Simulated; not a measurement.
## Rb2LiFeF6: paramagnetic NMR shifts

Wanted: contact shifts and dipolar anisotropies of 7Li, 19F and 87Rb in paramagnetic Rb2LiFeF6 at 330 K.

Main program and level: unnamed code; DFT, PBEsol+U, plane-wave PAW, default files (PAW set soft_2), collinear spin, scalar-relativistic.

## 1. The starting structure

It takes space group R-3m (No. 166, trigonal). Conventional cell: a = 5.880 Å, b = 5.880 Å, c = 28.790 Å, α = 90.00°, β = 90.00°, γ = 120.00°. Nearest to Rb lie 12 F at 2.95 to 3.03 Å. Nearest to Rb lie 12 F at 2.85 to 3.12 Å. Nearest to Fe lie 6 F at 1.94 Å. Nearest to Fe lie 6 F at 1.96 Å. F has 1 Fe at 1.96 Å and 1 Li at 2.00 Å and 4 Rb at 2.96 to 3.12 Å nearest. Nearest to F lie 1 Fe at 1.94 Å and 1 Li at 2.21 Å and 4 Rb at 2.85 to 2.97 Å. Farther neighbours and most contacts between anions are not listed.

The cell is an entry of the Crystallography Open Database; it need not be the form that is stable at ambient conditions. The atoms were relaxed beforehand at this level of theory at fixed cell, with all moments parallel.

## 2. All moments parallel

With all Fe moments parallel, the spin density at each nucleus is that of the fully magnetised paramagnet. A Hubbard U holds the open shell closer to the ion than the plain functional does, which changes how much spin reaches the ligands.

File input.yaml:

```yaml
crystal:
  lattice:
    - [2.94, 1.6974097914, 9.5966666667]
    - [-2.94, 1.6974097914, 9.5966666667]
    - [0.0, -3.3948195828, 9.5966666667]
  atoms:
    - { symbol: Rb, position: [0.8724900945, 0.8724900945, 0.8724900945] }
    - { symbol: Rb, position: [0.1275099055, 0.1275099055, 0.1275099055] }
    - { symbol: Rb, position: [0.7169570352, 0.7169570352, 0.7169570352] }
    - { symbol: Rb, position: [0.2830429648, 0.2830429648, 0.2830429648] }
    - { symbol: Fe, position: [0.5, 0.5, 0.5], spin: 5.0 }
    - { symbol: Fe, position: [0.0, 0.0, 0.0], spin: 5.0 }
    - { symbol: F, position: [0.8029105407, 0.8029105407, 0.2784413015] }
    - { symbol: F, position: [0.2784413015, 0.8029105407, 0.8029105407] }
    - { symbol: F, position: [0.8029105407, 0.2784413015, 0.8029105407] }
    - { symbol: F, position: [0.7215586985, 0.1970894593, 0.1970894593] }
    - { symbol: F, position: [0.1970894593, 0.1970894593, 0.7215586985] }
    - { symbol: F, position: [0.1970894593, 0.7215586985, 0.1970894593] }
    - { symbol: F, position: [0.3908198827, 0.3908198827, 0.8423531207] }
    - { symbol: F, position: [0.8423531207, 0.3908198827, 0.3908198827] }
    - { symbol: F, position: [0.3908198827, 0.8423531207, 0.3908198827] }
    - { symbol: F, position: [0.1576468793, 0.6091801173, 0.6091801173] }
    - { symbol: F, position: [0.6091801173, 0.6091801173, 0.1576468793] }
    - { symbol: F, position: [0.6091801173, 0.1576468793, 0.6091801173] }
    - { symbol: Li, position: [0.5964251304, 0.5964251304, 0.5964251304] }
    - { symbol: Li, position: [0.4035748696, 0.4035748696, 0.4035748696] }
magnetization:
  spin_polarized: true
kpoints:
  mp_grid: { grid: [5, 5, 5] }
scf:
  lower_state_search: "off"
  occupations: { method: fermi_dirac, width: 0.02 }
hamiltonian:
  xc: pbesol
  hubbard: [{ species: Fe, l: d, u_eff: 4 }]
output:
  efg:
    contact_densities: true
    quadrupole_moments_barn: { Rb: 0.1335, Li: -0.0401 }
  forces: false
  write_density: true
  write_potential: true
  elf: true
  volumetric_format: npy
```

Started as:

```
dft run input.yaml --threads 4 --pin off --max-ram 16384MiB --backend cpu --events-out ev --progress --plain --runs-dir out
```

Numbers of over 12 decimals in the logs are rounded to 6 here.

Log:

```text
[a pick of lines, long numbers rounded; other set-up, energy and force rows are left out]
Functional definition: PBEsol
Crystal: 20 atoms, lattice volume = 287.346 Å³
Basis set: ecut = 420 eV, 5565 PW (Γ), FFT grids on a1−a2, a2, −a2+a3
Symmetry: 12 space group operations
Magnetic group: BNS 166.97 (UNI 1327), of the structure as read, at distance tolerance 6.6e-5 Å
k-points: 19 of 125
Functional: x = pbesol(κ = 0.804, μ = 0.123457), c = pbesol(β = 0.046)
SCF iter   1: F=—  HF=-31824.231104 eV  |F-HF|=—  |Δ(HF+E_count)|=         —  Δρ=3.08e-1 (↑1.09e-1 ↓3.08e-1)  dr2=4.29e2  dr2_m=4.45e1  M=2.856 μB ∫|m|=3.190 μB  β_m=0.30  ethr=3.10e-3  ⟨swp⟩=6.6  Hψ=15856  notcnv=0  defer=185
preconditioner: auto → Kerker (q_TF=auto, 2.469 Å⁻¹)  [metal: Δε(μ)=0.021 eV  Ē_g=14.157 eV  σ=0.020 eV  W_gap=0.24  n_scr=60 (ndim 8)  ℏωp=25.0 eV  f_vac=0.000  D(μ)=14.11/eV (n_scr^D=128)]
SCF iter   2: F=—  HF=-31800.473118 eV  |F-HF|=—  |Δ(HF+E_count)|=    2.38e1  Δρ=8.52e-2 (↑4.32e-2 ↓8.52e-2)  dr2=2.95e1  dr2_m=2.93e0  M=10.000 μB ∫|m|=10.002 μB  β_m=1.00  ethr=3.10e-3  ⟨swp⟩=5.2  Hψ=12916  notcnv=0  defer=583
preconditioner: auto → Resta (q_TF=auto, 2.469 Å⁻¹)  ε∞=3.6  [insulator: Δε(μ)=2.673 eV  Ē_g=15.464 eV  σ=0.020 eV  W_gap=1.00  n_scr=60 (ndim 8)  ℏωp=25.0 eV  f_vac=0.000  D(μ)=0.00/eV (n_scr^D=0)  ε∞_Penn≈3.6]
SCF iter   3: F=—  HF=-31794.298205 eV  |F-HF|=—  |Δ(HF+E_count)|=    6.17e0  Δρ=3.70e-2 (↑2.92e-2 ↓3.70e-2)  dr2=1.18e1  dr2_m=7.21e-2  M=10.000 μB ∫|m|=10.019 μB  β_m=1.00  ethr=3.10e-3  ⟨swp⟩=3.5  Hψ=8302  notcnv=0  defer=602
SCF iter   4: F=—  HF=-31793.092881 eV  |F-HF|=—  |Δ(HF+E_count)|=    1.21e0  Δρ=1.89e-2 (↑1.35e-2 ↓1.89e-2)  dr2=1.82e0  dr2_m=1.45e-1  M=10.000 μB ∫|m|=10.015 μB  β_m=0.30  ethr=3.10e-3  ⟨swp⟩=3.6  Hψ=9243  notcnv=0  defer=628
SCF iter   5: F=—  HF=-31793.043879 eV  |F-HF|=—  |Δ(HF+E_count)|=   4.90e-2  Δρ=6.76e-3 (↑6.76e-3 ↓5.63e-3)  dr2=5.59e-1  dr2_m=2.56e-2  M=10.000 μB ∫|m|=10.029 μB  β_m=0.40  ethr=1.15e-3  ⟨swp⟩=2.5  Hψ=8036  notcnv=0  defer=628
SCF iter   6: F=—  HF=-31793.298887 eV  |F-HF|=—  |Δ(HF+E_count)|=   2.55e-1  Δρ=4.32e-3 (↑4.32e-3 ↓4.17e-3)  dr2=2.79e-1  dr2_m=1.10e-2  M=10.000 μB ∫|m|=10.035 μB  β_m=0.70  ethr=3.54e-4  ⟨swp⟩=2.3  Hψ=4227  notcnv=0  defer=628
SCF iter   7: F=—  HF=-31793.412735 eV  |F-HF|=—  |Δ(HF+E_count)|=   1.14e-1  Δρ=1.70e-3 (↑1.48e-3 ↓1.70e-3)  dr2=1.87e-2  dr2_m=1.18e-3  M=10.000 μB ∫|m|=10.050 μB  β_m=0.74  ethr=1.77e-4  ⟨swp⟩=3.6  Hψ=7534  notcnv=0  defer=628
SCF iter   8: F=—  HF=-31793.413450 eV  |F-HF|=—  |Δ(HF+E_count)|=   7.15e-4  Δρ=1.23e-3 (↑7.27e-4 ↓1.23e-3)  dr2=8.30e-3  dr2_m=4.64e-4  M=10.000 μB ∫|m|=10.053 μB  β_m=0.75  ethr=1.18e-5  ⟨swp⟩=2.5  Hψ=7294  notcnv=0  defer=632
SCF iter   9: F=—  HF=-31793.413245 eV  |F-HF|=—  |Δ(HF+E_count)|=   2.05e-4  Δρ=7.07e-4 (↑3.77e-4 ↓7.07e-4)  dr2=2.51e-3  dr2_m=1.22e-4  M=10.000 μB ∫|m|=10.054 μB  β_m=0.66  ethr=5.25e-6  ⟨swp⟩=2.1  Hψ=6606  notcnv=0  defer=632
SCF iter  10: F=—  HF=-31793.412782 eV  |F-HF|=—  |Δ(HF+E_count)|=   4.64e-4  Δρ=1.25e-4 (↑9.82e-5 ↓1.25e-4)  dr2=9.42e-5  dr2_m=5.34e-6  M=10.000 μB ∫|m|=10.055 μB  β_m=0.73  ethr=1.59e-6  ⟨swp⟩=2.0  Hψ=6322  notcnv=0  defer=632
SCF iter  11: F=—  HF=-31793.412734 eV  |F-HF|=—  |Δ(HF+E_count)|=   4.74e-5  Δρ=5.25e-5 (↑3.25e-5 ↓5.25e-5)  dr2=1.33e-5  dr2_m=9.56e-7  M=10.000 μB ∫|m|=10.055 μB  β_m=0.87  ethr=5.96e-8  ⟨swp⟩=2.0  Hψ=6037  notcnv=0  defer=632
SCF iter  12: F=—  HF=-31793.412739 eV  |F-HF|=—  |Δ(HF+E_count)|=   5.05e-6  Δρ=1.77e-5 (↑6.98e-6 ↓1.77e-5)  dr2=1.53e-6  dr2_m=1.16e-7  M=10.000 μB ∫|m|=10.055 μB  β_m=0.93  ethr=8.40e-9  ⟨swp⟩=2.3  Hψ=5998  notcnv=0  defer=632
SCF iter  13: F=—  HF=-31793.412740 eV  |F-HF|=—  |Δ(HF+E_count)|=   2.19e-7  Δρ=5.89e-6 (↑4.45e-6 ↓5.89e-6)  dr2=2.22e-7  dr2_m=4.69e-9  M=10.000 μB ∫|m|=10.055 μB  β_m=0.92  ethr=9.69e-10  ⟨swp⟩=2.0  Hψ=6195  notcnv=0  defer=632
iter 14 met the thresholds in force, and the SCF goes on: an eigenvalue changes by 0.15 meV, over its tolerance of 0.06 meV (output.eigenvalues, Limitations)
SCF iter  14: F=-31793.412740 eV  HF=-31793.412740 eV  |F-HF|=1.45e-8  |Δ(HF+E_count)|=   1.90e-8  Δρ=1.95e-6 (↑1.89e-6 ↓1.95e-6)  dr2=2.60e-8  dr2_m=1.46e-10  M=10.000 μB ∫|m|=10.055 μB  β_m=0.85  ethr=6.33e-11  ⟨swp⟩=13.2  Hψ=20069  notcnv=0
iter 15 met the thresholds in force, and the SCF goes on: an eigenvalue changes by 0.15 meV, over its tolerance of 0.06 meV (output.eigenvalues, Limitations)
SCF iter  15: F=-31793.412740 eV  HF=-31793.412740 eV  |F-HF|=1.64e-9  |Δ(HF+E_count)|=  3.64e-10  Δρ=6.26e-7 (↑4.45e-7 ↓6.26e-7)  dr2=2.97e-9  dr2_m=6.31e-11  M=10.000 μB ∫|m|=10.055 μB  β_m=1.00  ethr=1.64e-11  ⟨swp⟩=1.0  Hψ=9861  notcnv=0
SCF iter  16: F=-31793.412739 eV  HF=-31793.412740 eV  |F-HF|=2.43e-8  |Δ(HF+E_count)|=   6.08e-9  Δρ=1.98e-6 (↑1.11e-6 ↓1.98e-6)  dr2=2.41e-8  dr2_m=6.89e-10  M=10.000 μB ∫|m|=10.055 μB  ethr=1.88e-12  ⟨swp⟩=1.0  Hψ=10431  notcnv=0
SCF 1 converged in 16 iterations: F = -31793.412739 eV  dr2 = 2.41e-8
SCF converged after 16 iterations
an eigenvalue changed by more than its tolerance at an iteration that met the thresholds in force, so the SCF went on 2 times, its first undamped step at iteration 15: the last check found none over its tolerance
[...]
electrostatic potential = -5306.088300 V   contact ρ = 361341.039623 e/Å³   contact ρ_s (e/Å³): all electrons -0.012419, valence -0.012293
  atom   2  Rb V_zz =    +0.794922   η = 0.0000   by run symmetry: allowed   C_q = +2.5660 MHz
            electrostatic potential = -5306.088300 V   contact ρ = 361341.039623 e/Å³   contact ρ_s (e/Å³): all electrons -0.012419, valence -0.012293
  atom   3  Rb V_zz =    +0.382824   η = 0.0000   by run symmetry: allowed   C_q = +1.2358 MHz
            electrostatic potential = -5306.095567 V   contact ρ = 361340.998736 e/Å³   contact ρ_s (e/Å³): all electrons +0.113204, valence +0.113015
  atom   4  Rb V_zz =    +0.382824   η = 0.0000   by run symmetry: allowed   C_q = +1.2358 MHz
            electrostatic potential = -5306.095567 V   contact ρ = 361340.998736 e/Å³   contact ρ_s (e/Å³): all electrons +0.113204, valence +0.113015
  atom   5  Fe V_zz =    -2.133910   η = 0.0000   by run symmetry: allowed
            electrostatic potential = -3197.380867 V   contact ρ = 100343.356437 e/Å³   contact ρ_s (e/Å³): all electrons -4.702142, valence +6.251013
  atom   6  Fe V_zz =    +0.816936   η = 0.0000   by run symmetry: allowed
            electrostatic potential = -3196.884830 V   contact ρ = 100342.321255 e/Å³   contact ρ_s (e/Å³): all electrons -4.808620, valence +6.219012
  atom   7  F  V_zz =    +7.357717   η = 0.0143   by run symmetry: allowed
            electrostatic potential = -736.643692 V   contact ρ = 3109.253622 e/Å³   contact ρ_s (e/Å³): all electrons +0.452503, valence +0.658814
  atom   8  F  V_zz =    +7.357717   η = 0.0143   by run symmetry: allowed
            electrostatic potential = -736.643692 V   contact ρ = 3109.253622 e/Å³   contact ρ_s (e/Å³): all electrons +0.452503, valence +0.658814
  atom   9  F  V_zz =    +7.357717   η = 0.0143   by run symmetry: allowed
            electrostatic potential = -736.643692 V   contact ρ = 3109.253622 e/Å³   contact ρ_s (e/Å³): all electrons +0.452503, valence +0.658814
  atom  10  F  V_zz =    +7.357717   η = 0.0143   by run symmetry: allowed
            electrostatic potential = -736.643692 V   contact ρ = 3109.253622 e/Å³   contact ρ_s (e/Å³): all electrons +0.452503, valence +0.658814
  atom  11  F  V_zz =    +7.357717   η = 0.0143   by run symmetry: allowed
            electrostatic potential = -736.643692 V   contact ρ = 3109.253622 e/Å³   contact ρ_s (e/Å³): all electrons +0.452503, valence +0.658814
  atom  12  F  V_zz =    +7.357717   η = 0.0143   by run symmetry: allowed
            electrostatic potential = -736.643692 V   contact ρ = 3109.253622 e/Å³   contact ρ_s (e/Å³): all electrons +0.452503, valence +0.658814
  atom  13  F  V_zz =    +5.729360   η = 0.2461   by run symmetry: allowed
            electrostatic potential = -736.821789 V   contact ρ = 3109.605311 e/Å³   contact ρ_s (e/Å³): all electrons +0.432514, valence +0.651054
  atom  14  F  V_zz =    +5.729360   η = 0.2461   by run symmetry: allowed
            electrostatic potential = -736.821789 V   contact ρ = 3109.605311 e/Å³   contact ρ_s (e/Å³): all electrons +0.432514, valence +0.651054
  atom  15  F  V_zz =    +5.729360   η = 0.2461   by run symmetry: allowed
            electrostatic potential = -736.821789 V   contact ρ = 3109.605311 e/Å³   contact ρ_s (e/Å³): all electrons +0.432514, valence +0.651054
  atom  16  F  V_zz =    +5.729360   η = 0.2461   by run symmetry: allowed
            electrostatic potential = -736.821789 V   contact ρ = 3109.605311 e/Å³   contact ρ_s (e/Å³): all electrons +0.432514, valence +0.651054
  atom  17  F  V_zz =    +5.729360   η = 0.2461   by run symmetry: allowed
            electrostatic potential = -736.821789 V   contact ρ = 3109.605311 e/Å³   contact ρ_s (e/Å³): all electrons +0.432514, valence +0.651054
  atom  18  F  V_zz =    +5.729360   η = 0.2461   by run symmetry: allowed
            electrostatic potential = -736.821789 V   contact ρ = 3109.605311 e/Å³   contact ρ_s (e/Å³): all electrons +0.432514, valence +0.651054
  atom  19  Li V_zz =    +0.056506   η = 0.0000   by run symmetry: allowed   C_q = -0.0548 MHz
            electrostatic potential = -168.053489 V   contact ρ = 92.854444 e/Å³   contact ρ_s (e/Å³): all electrons +0.023791, valence +0.023732
  atom  20  Li V_zz =    +0.056506   η = 0.0000   by run symmetry: allowed   C_q = -0.0548 MHz
            electrostatic potential = -168.053489 V   contact ρ = 92.854444 e/Å³   contact ρ_s (e/Å³): all electrons +0.023791, valence +0.023732
--- Band table (eV; the first three rows and the last of 38) ---
  k-point 0 ↑: bands = ["-87.1532", "-86.7325", "-53.2461", "-53.2186", "-53.2186", "-52.8318", "-52.8318", "-52.7948", "-38.3836", "-38.3832", "-19.8507", "-19.7724", "-19.7514", "-19.7143", "-17.6693", "-17.5637", "-17.3267", "-17.3107", "-17.3107", "-17.2910", "-17.2910", "-17.2347", "-17.1611", "-17.1611", "-17.1004", "-17.1004", "-4.3841", "-4.3841", "-4.2641", "-4.1763", "-4.1763", "-4.1281", "-4.1281", "-3.985 [...]
  k-point 1 ↑: bands = ["-87.1533", "-86.7325", "-53.2461", "-53.2186", "-53.2186", "-52.8318", "-52.8318", "-52.7948", "-38.3836", "-38.3833", "-19.8331", "-19.7690", "-19.7472", "-19.7213", "-17.6695", "-17.5756", "-17.3520", "-17.3100", "-17.3040", "-17.2939", "-17.2890", "-17.2310", "-17.1678", "-17.1597", "-17.1069", "-17.1018", "-4.3223", "-4.2562", "-4.2138", "-4.1685", "-4.1399", "-4.1090", "-4.0742", "-3.968 [...]
  k-point 2 ↑: bands = ["-87.1532", "-86.7325", "-53.2461", "-53.2186", "-53.2186", "-52.8318", "-52.8318", "-52.7948", "-38.3836", "-38.3833", "-19.7949", "-19.7637", "-19.7432", "-19.7388", "-17.6692", "-17.5992", "-17.3678", "-17.3262", "-17.3078", "-17.2994", "-17.2716", "-17.2215", "-17.1844", "-17.1574", "-17.1182", "-17.1041", "-4.1996", "-4.1591", "-4.1408", "-4.1188", "-4.0442", "-3.9986", "-3.9835", "-3.935 [...]
  k-point 18 ↓: bands = ["-82.0106", "-81.6279", "-48.2187", "-48.1935", "-48.1935", "-47.8437", "-47.8437", "-47.8136", "-38.3776", "-38.3774", "-19.8143", "-19.7897", "-19.7281", "-19.7244", "-17.4833", "-17.3808", "-17.1284", "-17.1098", "-17.1084", "-17.0523", "-17.0353", "-17.0300", "-16.9104", "-16.9023", "-16.8725", "-16.8618", "-4.1871", "-4.1740", "-4.1730", "-4.1661", "-4.0766", "-4.0025", "-3.9884", "-3.97 [...]
Occupation matrices written to <dir>
[key lines of the parts left out:]
Magnetization: 10.0000 μB (84.0000 up, 74.0000 down)
Free energy (F): -31793.412739 eV
Fermi energy:    4.755949 eV
```

It took 55 s on 4 threads of Arm Neoverse V1, shared host; peak memory 1.7 GiB; 3.4 min of CPU time.

The cell holds 10.00 μB on 2 Fe, so S = 2.50. The contact field is B = (2μ₀/3) μB ρ_s, 7.769 T for 1 e/Å³, and A_iso = γB/(2πS) sums over all ions. The valence part leaves out the polarisation of the shells that the files keep in the core (H has none; for Li and Na most or all inner electrons count as valence):

```
 site  atom  atoms in cell                                       links to Fe  field (T)  valence part (T)  A_iso (MHz)
   Li    19              2        4 Fe through links of 84° (3) and 173° (3)      0.185             0.184         1.22
 F(1)     7              6                          bonded to 1 Fe at 1.96 Å       3.52              5.12         56.4
 F(2)    13              6                          bonded to 1 Fe at 1.94 Å       3.36              5.06         53.9
Rb(1)     1              2                    4 Fe through links of 91° (12)    -0.0965           -0.0955       -0.540
Rb(2)     3              2  6 Fe through links of 90 to 95° (9) and 169° (3)      0.880             0.878         4.92
```

(Continued in part 2 of 2.)

[Logs are printed without paths, hosts, clocks, repeated set-up lines and the standing remarks that a program may print on its own settings, such as how far it seeks lower states.]

[Hosts, paths, dates, database ids (printed as entryN), source tags and the programs' standing remarks are cut or masked in the printed files.]
